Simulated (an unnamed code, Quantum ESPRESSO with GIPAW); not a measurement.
# 207Pb and 125Te NMR of PbTe, calculated

Wanted: NMR shieldings for each site of PbTe.

Calculated with Quantum ESPRESSO with GIPAW 8.0dev (patched build); DFT, PBE, plane-wave PAW (pslibrary 1.0.0 recipes), scalar-relativistic, GIPAW; a patched development version of the program.

## Step 1: Set-up

It takes space group Fm-3m (No. 225, cubic). Conventional cell: a = 6.462 Å, b = 6.462 Å, c = 6.462 Å, α = 90.00°, β = 90.00°, γ = 90.00°. Pb has 6 Te at 3.23 Å nearest. Nearest to Te lie 6 Pb at 3.23 Å. Farther neighbours and most contacts between anions are not listed.

The cell is an entry of the Crystallography Open Database.

## Step 2: Ground state

GIPAW is a response on top of the ground state, so the wavefunctions come first. Their errors pass straight into the induced current, hence the tight threshold. No empty states are asked for: the response is solved without them. The mesh has a spacing of 0.15 Å⁻¹ at most. The PAW files were made with ld1.x from the pslibrary 1.0.0 recipes, with GIPAW reconstruction switched on.

File scf.in:

```
&control
  calculation = 'scf'
  prefix = 'x'
  outdir = './tmp/'
  pseudo_dir = './'
/
&system
  ibrav = 0
  nat = 2
  ntyp = 2
  ecutwfc = 55
  ecutrho = 330
  nbnd = 10
/
&electrons
  conv_thr = 1.0d-10
  mixing_beta = 0.7
  electron_maxstep = 100
/
ATOMIC_SPECIES
  Pb 207.200 Pb.pbe-dn-kjpaw_psl.1.0.0-gipaw.UPF
  Te 127.600 Te.pbe-n-kjpaw_psl.1.0.0-gipaw.UPF
CELL_PARAMETERS angstrom
  0.00000000 3.23100000 3.23100000
  3.23100000 0.00000000 3.23100000
  3.23100000 3.23100000 0.00000000
ATOMIC_POSITIONS crystal
  Pb 0.00000000 0.00000000 0.00000000
  Te 0.50000000 0.50000000 0.50000000
K_POINTS automatic
  12 12 12 0 0 0
```

On the command line:

```sh
mpirun -np 4 pw.x -nk 4 -in scf.in > scf.out
```

The program printed:

```text
[...]
as large as its charge; the limit is 4.5
     Functions over the limit replaced by smooth ones with the moment of the charge, as mend_augmentation asks: 2
     This moves results (see INPUT_PW). Waves and levels in the save fit builds from 8.0dev_s219 on
     using ibrav=0 with symmetry is DISCOURAGED, use correct ibrav instead

     bravais-lattice index     =            0
     lattice parameter (alat)  =       8.6348  a.u.
     unit-cell volume          =     455.2369 (a.u.)^3
     number of atoms/cell      =            2
     number of atomic types    =            2
     number of electrons       =        20.00
     number of Kohn-Sham states=           10
     kinetic-energy cutoff     =      55.0000  Ry
     charge density cutoff     =     330.0000  Ry
     scf convergence threshold =      1.0E-10
     mixing beta               =       0.7000
     number of iterations used =            8  plain     mixing
     Exchange-correlation= SLA-PW-PBX-PBC
                           (   1   4   3   4   0   0   0)
[...]
Pb               14.00   207.20000     Pb( 1.00)
     Te                6.00   127.60000     Te( 1.00)

     48 Sym. Ops., with inversion, found
[...]
number of k points=    72
[...]
Dense  grid:    45863 G-vectors     FFT dimensions: (  50,  50,  50)

     Smooth grid:    25101 G-vectors     FFT dimensions: (  45,  45,  45)

     Initial potential from superposition of free atoms

     starting charge      19.9974, renormalised to      20.0000
     Starting wfcs are   13 randomized atomic wfcs

     Self-consistent Calculation

     iteration #  1     ecut=    55.00 Ry     beta= 0.70
     Davidson diagonalization with overlap
     ethr =  1.00E-02,  avg # of iterations =  1.3

     Threshold (ethr) on eigenvalues was too large:
     Diagonalizing with lowered threshold

     Davidson diagonalization with overlap
     ethr =  2.31E-04,  avg # of iterations =  3.8

     total energy              =   -1233.18004314 Ry
     estimated scf accuracy    <       0.03816068 Ry

     iteration #  2     ecut=    55.00 Ry     beta= 0.70
     Davidson diagonalization with overlap
     ethr =  1.91E-04,  avg # of iterations =  4.0

     total energy              =   -1233.19223135 Ry
     estimated scf accuracy    <       0.01455685 Ry

     iteration #  3     ecut=    55.00 Ry     beta= 0.70
[...]
total energy              =   -1233.19436269 Ry
     estimated scf accuracy    <       0.00059973 Ry

[...]
total energy              =   -1233.19505161 Ry
[...]
iteration # 13     ecut=    55.00 Ry     beta= 0.70
     Davidson diagonalization with overlap
     ethr =  1.48E-12,  avg # of iterations =  2.0

     total energy              =   -1233.19505161 Ry
     estimated scf accuracy    <          1.9E-10 Ry

     iteration # 14     ecut=    55.00 Ry     beta= 0.70
     Davidson diagonalization with overlap
     ethr =  9.60E-13,  avg # of iterations =  3.9

     The search for the lowest empty level did not converge at 1 k points, so a gap is not shown: raise nbnd to see it

     End of self-consistent calculation
     [one-electron energies left out]

!    total energy              =   -1233.19505161 Ry
     total all-electron energy =    -55353.314900 Ry
     estimated scf accuracy    <          8.1E-12 Ry

     The total energy is the sum of the following terms:
     one-electron contribution =     -42.30558650 Ry
     hartree contribution      =      35.81125905 Ry
     xc contribution           =     -49.17101485 Ry
     ewald contribution        =    -102.09821009 Ry
     one-center paw contrib.   =   -1075.43149923 Ry

     convergence has been achieved in  14 iterations
[...]
JOB DONE.
```

Run time: 33 s. Hardware: 4 MPI ranks of Intel Xeon Platinum 8259CL at 2.50GHz (Skylake/Cascade Lake), shared host; peak memory 0.49 GiB.

It converged in 14 cycles to an estimated accuracy of 8e-12 Ry, on 72 irreducible k-points.

## Step 3: Shieldings

A uniform field breaks periodicity, so gipaw.x applies it as a wave of small q and takes the limit. It solves for the first-order states, builds the induced current and gets the field at each nucleus by Biot–Savart; the PAW spheres add what the smooth waves miss near the nuclei. pawproj makes the reconstruction use the PAW data sets' own projectors.

File nmr.in:

```
&inputgipaw
  job = 'nmr'
  prefix = 'x'
  tmp_dir = './tmp/'
  restart_mode = 'from_scratch'
  verbosity = 'low'
  q_gipaw = 0.01
  spline_ps = .true.
  conv_threshold = 1.0d-14
  use_nmr_macroscopic_shape = .false.
  pawproj(1) = .true.
  pawproj(2) = .true.
/
```

On the command line:

```sh
mpirun -np 4 gipaw.x -in nmr.in > nmr.out
```

The program printed:

```text
[banner, memory and clock lines left out]
[a note of our patched build left out]

     Parallelizing q-star over 1 images

     IMPORTANT: XC functional enforced from input :
     Exchange-correlation= PBE
                           (   1   4   3   4   0   0   0)
     Any further DFT definition will be discarded
     Please, verify this is what you really want

     In Te.pbe-n-kjpaw_psl.1.0.0-gipaw.UPF the largest augmentation function (projectors 2 and 3, L = 1) is 8.0 times
     as large as its charge; the limit is 4.5
     Functions over the limit replaced by smooth ones with the moment of the charge, as in the saved run: 2

[...]
alpha_pv=     33.5846 eV

     spline_ps is .false., expect some extrapolation errors

     q-space interpolation up to    66.00 Rydberg

     GIPAW job: nmr
     NMR macroscopic correction: no
[...]
Computing the magnetic susceptibility     isolve=0    ethr=  0.1000E-13
     Starting from scratch
     k-point #    1 of    72      pool #  1    cpu time:       1.5
[...]
End of magnetic susceptibility calculation

     f-sum rule (1st term):
           -20.4501         -0.0000         -0.0000
            -0.0000        -20.4501         -0.0000
            -0.0000         -0.0000        -20.4501

     f-sum rule (2nd term):
            -0.1604         -0.0000          0.0000
             0.0000         -0.1604          0.0000
             0.0000          0.0000         -0.1604

     f-sum rule (should be   -20.6126):
           -20.6105         -0.0000         -0.0000
            -0.0000        -20.6105         -0.0000
            -0.0000         -0.0000        -20.6105

[... susceptibilities left out ...]
     Contributions to the NMR chemical shifts: -------------------------------

     Macroscopic shape contribution in ppm:                    0.00
             0.0000          0.0000          0.0000
             0.0000          0.0000          0.0000
             0.0000          0.0000          0.0000

     Core contribution in ppm:

     Atom  1  Pb  pos: (  0.000000  0.000000  0.000000)  core sigma:       11076.09
     Atom  2  Te  pos: (  0.707107  0.707107  0.707107)  core sigma:        5554.20

     Bare contribution in ppm:

     Atom  1  Pb  pos: (  0.000000  0.000000  0.000000)  bare sigma:         118.83
[...]
Atom  2  Te  pos: (  0.707107  0.707107  0.707107)  bare sigma:          41.97
[...]
Diamagnetic contribution in ppm:

     Atom  1  Pb  pos: (  0.000000  0.000000  0.000000)  dia sigma:          36.85
[...]
Atom  2  Te  pos: (  0.707107  0.707107  0.707107)  dia sigma:         -11.09
[...]
Paramagnetic contribution in ppm:

     Atom  1  Pb  pos: (  0.000000  0.000000  0.000000)  para sigma:       -3193.67
[...]
Atom  2  Te  pos: (  0.707107  0.707107  0.707107)  para sigma:       -2127.63
[...]
Paramagnetic US occ-occ contribution in ppm:

     Atom  1  Pb  pos: (  0.000000  0.000000  0.000000)  para_oo sigma:         -14.81
[...]
Atom  2  Te  pos: (  0.707107  0.707107  0.707107)  para_oo sigma:          -3.04
[...]
Paramagnetic US L_R Q_R contribution in ppm:

     Atom  1  Pb  pos: (  0.000000  0.000000  0.000000)  para_lq sigma:       -1954.71
[...]
Atom  2  Te  pos: (  0.707107  0.707107  0.707107)  para_lq sigma:         906.19
[...]
Total NMR chemical shifts in ppm: ---------------------------------------
     (adopting the Simpson convention for anisotropy and asymmetry)-----------

     Atom  1  Pb  pos: (  0.000000  0.000000  0.000000)  Total sigma:        6068.58
          6068.5769         -0.0000         -0.0000
             0.0000       6068.5769         -0.0000
            -0.0000         -0.0000       6068.5769

     Pb      1    anisotropy:      0.00    eta:    0.0000
[...]
Atom  2  Te  pos: (  0.707107  0.707107  0.707107)  Total sigma:        4360.61
          4360.6051         -0.0000         -0.0000
            -0.0000       4360.6051         -0.0000
            -0.0000          0.0000       4360.6051

     Te      2    anisotropy:      0.00    eta:    0.0000
[...]
```

Wall time 8 min (4 MPI ranks); peak memory 0.35 GiB.

The f-sum rule is met to 0.0021 of 20.6 (0.01 %). Converged shieldings require that this miss be small, but a small miss does not prove them. This build smooths some augmentation functions of the files as it reads them, which, it says, moves results; by how much was not measured here.

From the symmetric part of each tensor, with principal values σ11 ≤ σ22 ≤ σ33: σ_iso is their mean, the span is σ33 − σ11 and the skew 3(σ_iso − σ22)/span. (gipaw.x prints an anisotropy in another convention.)

```
site  atom no.  atoms in cell  σ_iso (ppm)  span (ppm)  skew
  Pb         1              1         6069           0     -
  Te         2              1         4361           0     -
```

The macroscopic shape term is switched off. For a spherical sample the valence susceptibility of this run would add about 9 ppm to every site, a rough estimate, since the susceptibility converges slowly and lacks part of the PAW terms. Differences within the crystal don't depend on it, but shieldings of different compounds can't be compared to better than a few ppm without it.

Pb and Te sit on cubic site symmetry, where the tensor must be isotropic.

How the isotropic values are made up (ppm). The core part is that of the free atom's core; bare is the current of the smooth valence states; the last two are what the PAW spheres add to the diamagnetic and the paramagnetic current:

```
site     core   bare  reconstruction, dia  reconstruction, para
  Pb  11076.1  118.8                 36.8               -5163.2
  Te   5554.2   42.0                -11.1               -1224.5
```

## Step 4: NMR parameters by site

Covalently bonded atoms count as neighbours within 1.18 times the sum of their radii. Otherwise a cation's neighbours lie within 1.2 times its shortest bond (1.3 for large cations, each anion's radius taken off where they differ), and an anion's are the cations that count it.

| site | atom no. | atoms in cell | surroundings | bonds (Å) | σ_iso (ppm) |
| --- | --- | --- | --- | --- | --- |
| Pb | 1 | 1 | PbTe6 | 3.231 | 6069 |
| Te | 2 | 1 | bound to Pb6 | 3.231 | 4361 |

## Step 5: Other settings and structures

Each row names what was changed: another mesh tests the sampling of the zone; another functional shows how far the paramagnetic term hangs on the exchange-correlation form; another cutoff tests the basis.

Changes of σ_iso (ppm) against the run above (PBE, cutoffs 55 and 330 Ry, mesh 12×12×12, 34 min). Times are CPU times of pw.x and gipaw.x together, on 4 MPI ranks of Intel Xeon Platinum 8259CL at 2.50GHz (Skylake/Cascade Lake), shared host; on a shared host they are rough. A run is marked as doubtful where the f-sum miss passes 0.015 electrons, or that much for each three atoms in larger cells (with Tl, Pb, Hg, Bi or Sn a third of that, or a mesh spacing over 0.26 Å⁻¹), or where the susceptibility is unphysically large.

```csv
run,CPU time,f-sum miss,Pb,Te
mesh 15×15×15,57 min,0.0010,-77.5,-23.6
LDA,33 min,0.0048,-231.2,-150.8
cutoffs 40 and 240 Ry (marked),18 min,0.020,+16.0,-0.8
mesh 7×7×7 (marked),10 min,0.099,+226.2,+326.9
Wu-Cohen,34 min,0.0047,-42.1,-72.3
```

The largest move is +326.9 ppm, on Te, from mesh 7×7×7.

## Step 6: Summary of results

| Quantity | Value |
| --- | --- |
| 207Pb shielding without shape term | 6069 ppm |
| 125Te shielding without shape term | 4361 ppm |

207Pb has one site (PbTe6), with isotropic shielding 6069 ppm (shape term left out). A shift needs a reference, δ = σ_ref − σ, fixed on measured compounds; for 207Pb of this kind at this level too few were at hand, or they scattered too widely about a line, so none is given. Going to mesh 15×15×15 changes no isotropic shielding by more than 77.5 ppm, a first measure of the error left in that respect. A higher cutoff was not carried through on these files. The largest change with the functional is 231.2 ppm in absolute shielding; part of that drops out once each functional has its own reference line. Spin-orbit coupling is missing, which matters for Pb and Te. The scalar-relativistic files are used with non-relativistic response operators, which weighs most on the heavy atoms' own shieldings. This build of gipaw.x prints that it is not audited and that its numbers are no references by themselves. It also reports spline_ps as false although the input sets it; why was not traced.

[Banner, clock, file and message-heading lines were taken out of the pw.x and gipaw.x logs.]

[Logs are printed without paths, hosts, clocks, repeated set-up lines and the standing remarks that a program may print on its own settings, such as how far it seeks lower states.]

[Hosts, paths, dates, database ids (printed as entryN), source tags and the programs' standing remarks are cut or masked in the printed files.]

[Where no reference line passes its bar on scatter, no shift is given, so a measured shift of this compound may stand uncompared.]
